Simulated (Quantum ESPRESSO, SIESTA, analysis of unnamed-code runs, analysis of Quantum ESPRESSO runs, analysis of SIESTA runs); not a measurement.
# SiC (F-43m):P_Si, a ladder of methods on one cell (SIESTA and Quantum ESPRESSO), part 2 of 2

We place the charge-transition levels of P_Si in SiC (F-43m) with atom-centred orbitals, then repeat the energies at other levels of method to see what holds. Model: a cell of 54 host atoms with 1 Si taken out and 1 P put in.

SIESTA and Quantum ESPRESSO ; SIESTA numerical-orbital DFT, PBEsol, DZP basis, PseudoDojo 0.4.1 potentials converted to PSML; charged supercells in a uniform background, point-charge correction with alignment at far sites.

So far. Step 2 (Band edges): The gap at this level is 1.23 eV. Step 3 (Relaxing each charge state): Against the host's sites the lattice moves most at charge 0 (0.06 Å); the smallest move among the states is 0.06 Å.

## (4) Corrections and levels

A charged cell interacts with its images and the background. The point-charge term, screened by the static dielectric constant, takes that out, and the potential far from the defect is aligned with the host's. Chemical potentials: C (diamond), P (black phosphorus) and Si (diamond), run alike.

By state, in eV; the first energy still holds the atoms taken out or put in:

| charge | moment (μB) | energy over the host, electrons at the valence top | point-charge term | potential shift at far sites | its spread | correction |
| --- | --- | --- | --- | --- | --- | --- |
| 0 | 1 | -71.796 | 0.000 | - | - | 0.000 |
| +1 | 0 | -73.618 | 0.241 | 0.023 | 0.009 | 0.264 |

Potentials at atomic sites for charge +1, some of the atoms; distances and the model charge refer to the site on which the defect was built:

| atom | distance from that site (Å) | potential less the host's (eV) | point-charge model (eV) |
| --- | --- | --- | --- |
| C18 | 1.835 | -0.392 | -0.288 |
| Si13 | 3.097 | 0.002 | -0.014 |
| Si47 | 3.102 | 0.001 | -0.014 |
| Si53 | 3.106 | 0.000 | -0.013 |
| C6 | 3.629 | 0.034 | 0.036 |
| C4 | 3.633 | 0.038 | 0.036 |
| Si3 | 4.383 | 0.145 | 0.081 |
| C50 | 4.766 | 0.079 | 0.067 |
| Si15 | 5.351 | 0.105 | 0.081 |
| Si19 | 5.358 | 0.117 | 0.081 |
| C10 | 5.682 | 0.114 | 0.084 |

Over the charge states the far sites scatter by a standard deviation of up to 0.01 eV about the model once its mean shift is taken off, which is the uncertainty of the alignment.

Limit set by the element alone; other compounds of these elements are not counted. Chemical potentials from the elements' reference states: C 0.00 eV, Si -0.50 eV, P 0.00 eV. Formation energy by charge state (C-rich; gap 1.23 eV):

| charge | at valence top (eV) | at conduction bottom (eV) | correction included (eV) |
| --- | --- | --- | --- |
| +1 | -0.72 | 0.51 | 0.26 |
| 0 | 0.83 | 0.83 | 0.00 |

(Fermi level (eV), lowest formation energy (eV)): (0.00, -0.72), (0.11, -0.61), (0.22, -0.50), (0.34, -0.39), (0.45, -0.28), (0.56, -0.16), (0.67, -0.05), (0.79, 0.06), (0.90, 0.17), (1.01, 0.29), (1.12, 0.40), (1.23, 0.51)

Limit set by the element alone; other compounds of these elements are not counted. Chemical potentials from the elements' reference states: Si 0.00 eV, C -0.50 eV, P 0.00 eV. Formation energy by charge state (Si-rich; gap 1.23 eV):

| charge | at valence top (eV) | at conduction bottom (eV) | correction included (eV) |
| --- | --- | --- | --- |
| +1 | -0.22 | 1.01 | 0.26 |
| 0 | 1.33 | 1.33 | 0.00 |

| Fermi level (eV) | lowest formation energy (eV) |
| --- | --- |
| 0.00 | -0.22 |
| 0.11 | -0.11 |
| 0.22 | 0.00 |
| 0.34 | 0.11 |
| 0.45 | 0.22 |
| 0.56 | 0.34 |
| 0.67 | 0.45 |
| 0.79 | 0.56 |
| 0.90 | 0.67 |
| 1.01 | 0.79 |
| 1.12 | 0.90 |
| 1.23 | 1.01 |

So at this level: (+1/0) at 1.56 eV (1.82 without the correction), in a gap of 1.23 eV. (+1/0) lies outside the gap, so the charge beyond is not the lowest at any Fermi level in the gap, within the error of the correction.

## (5) Quantum ESPRESSO, plane waves, PBEsol, 2×2×2

The same functional and the same PseudoDojo potentials in plane waves, on the same structures: what changes is the basis alone.

pw.in

```
&CONTROL
  calculation = 'scf'
  prefix = 'pwscf'
  outdir = './tmp'
  pseudo_dir = './pseudo'
  tprnfor = .true.
  disk_io = 'low'
/
&SYSTEM
  ibrav = 0
  nat = 54
  ntyp = 3
  ecutwfc = 82
  nbnd = 112
  occupations = 'smearing'
  smearing = 'fd'
  degauss = 0.00073499
  tot_charge = 1
  nosym = .true.
/
&ELECTRONS
  conv_thr = 5d-08
  electron_maxstep = 100
  mixing_beta = 0.5
/
ATOMIC_SPECIES
Si    28.0850 Si.upf
C     12.0110 C.upf
P     30.9738 P.upf
CELL_PARAMETERS angstrom
   0.0000030000    6.5644080000    6.5644080000
   6.5644080000    0.0000030000    6.5644080000
   6.5644080000    6.5644080000    0.0000030000
ATOMIC_POSITIONS crystal
Si     0.0001356557    0.0008495056   -0.0003081012
C      0.0837906291    0.0838118039    0.0827727150
[... 14 atom lines left out ...]
Si     0.0016264236    0.6652859632    0.6642479407
C      0.0912637354    0.7477730459    0.7468264254
[... 11 atom lines left out ...]
C      0.4144522040    0.4242800559    0.7477997046
[... 3 atom lines left out ...]
C      0.4144816052    0.7475795783    0.4236563895
P      0.3337935426    0.6667806145    0.6661909190
C      0.4150715314    0.7474314330    0.7467646552
[... 17 atom lines left out ...]
C      0.7508528381    0.7500122440    0.7494594140
K_POINTS automatic
2 2 2 1 1 1
```

pp_potential.in

```
&INPUTPP
  prefix = 'pwscf'
  outdir = './tmp'
  filplot = 'potential.dat'
  plot_num = 11
/
&PLOT
  nfile = 1
  filepp(1) = 'potential.dat'
  iflag = 3
  output_format = 6
  fileout = 'potential.cube'
/
```

Started as:

```console
$ OMP_NUM_THREADS=1 pw.x -in pw.in > pw.out
$ OMP_NUM_THREADS=1 pp.x -in pp_potential.in > pp_potential.out
```

Hardware: 1 MPI rank of Arm Neoverse V1, shared host.

On the kept structures the largest force at this level is 0.09 eV/Å, so they are close to rest here too.

At charge 0 filled and empty levels, counted over both spins and all k-points, touch or overlap: the last carrier shares a level or a band, or the held moment keeps an electron of one spin above an empty level of the other.

By state, in eV; the first energy still holds the atoms taken out or put in:

| charge | moment (μB) | energy over the host, electrons at the valence top | point-charge term | potential shift at far sites | its spread | correction |
| --- | --- | --- | --- | --- | --- | --- |
| 0 | 1 | -71.771 | 0.000 | - | - | 0.000 |
| +1 | 0 | -73.601 | 0.241 | 0.014 | 0.008 | 0.255 |

Against the first level the gap goes from 1.23 to 1.25 eV, and the level that moves most, (+1/0), from 1.56 to 1.58 eV.

## (6) Side by side

Gap and levels in eV, each above its own valence top:

| level of method | gap | (+1/0) | runs |
| --- | --- | --- | --- |
| SIESTA, PBEsol, DZP, 2×2×2 | 1.23 | 1.56 | relaxations |
| Quantum ESPRESSO, plane waves, PBEsol, 2×2×2 | 1.25 | 1.58 | single points |

Values below zero or above the gap of their row lie outside the gap.

## (7) What came out

- gap of the host (SIESTA, PBEsol): 1.23 eV
- largest difference in a level, orbitals against plane waves: 0.02 eV
- difference in the gap, orbitals less plane waves: -0.02 eV

**Reading.** At the level trusted most (SIESTA, PBEsol, DZP, 2×2×2) no transition falls inside the gap of 1.23 eV: charge +1 is lowest across it. Orbitals and plane waves agree on the levels within 0.02 eV ((+1/0) differs most) and on the gap within 0.02 eV, so the orbital basis serves for these levels. Of the charges placed (0 and +1), +1 is the lowest from 0.02 eV above the valence top to 0.02 eV below the conduction bottom, a gap of 1.23 eV. (+1/0) reaches a band edge before or after the correction; the carrier may then sit in a band, where the point-charge correction doesn't apply and the value depends on how these k-points fill the band, which is not corrected here. Only the charges 0 and +1 were placed; others may be stable too. Compounds of P with the host's elements are not counted; they lower the chemical potential of the dopant and raise these formation energies. What this leaves open: PBEsol makes the gap too small and tends to spread out bound carriers.

Comparison with the measured values:

| quantity | measured | PBEsol PseudoDojo, SIESTA | PBEsol PseudoDojo, Quantum ESPRESSO |
| --- | --- | --- | --- |
| band gap (gap on the k-mesh) (eV) | 2.4 | 1.23 (-1.17 eV) | 1.25 (-1.15 eV) |

Measured values from pmc:7200658 (2020).

Verdict: For the band gap, of the levels listed nearest comes PBEsol PseudoDojo, Quantum ESPRESSO (-1.15 eV) and farthest PBEsol PseudoDojo, SIESTA (-1.17 eV). Local and semilocal functionals usually give gaps below the measured ones. The computed gap is read on a k-mesh, which can miss the band edges. Zero-point and thermal motion shift the measured gap.

[Logs are printed without paths, hosts, clocks, repeated set-up lines and the standing remarks that a program may print on its own settings, such as how far it seeks lower states.]

[Hosts, paths, dates, database ids (printed as entryN), source tags and the programs' standing remarks are cut or masked in the printed files.]

[For some hosts the program warned that the k-mesh of the response run may be too coarse for force constants and the static dielectric constant; such warnings are not shown here.]

[Charge tables in the logs are Mulliken or Hirshfeld populations, whose sizes and signs can differ; where basis functions stand at a vacancy, SIESTA counts their charge against the missing atom's valence.]

[In relaxation paths of CP2K, step 0 can be the structure after the first move, since the trajectory file begins there, and the last row can be the final structure solved once more.]

[This study's Quantum ESPRESSO runs used version 7.5.]
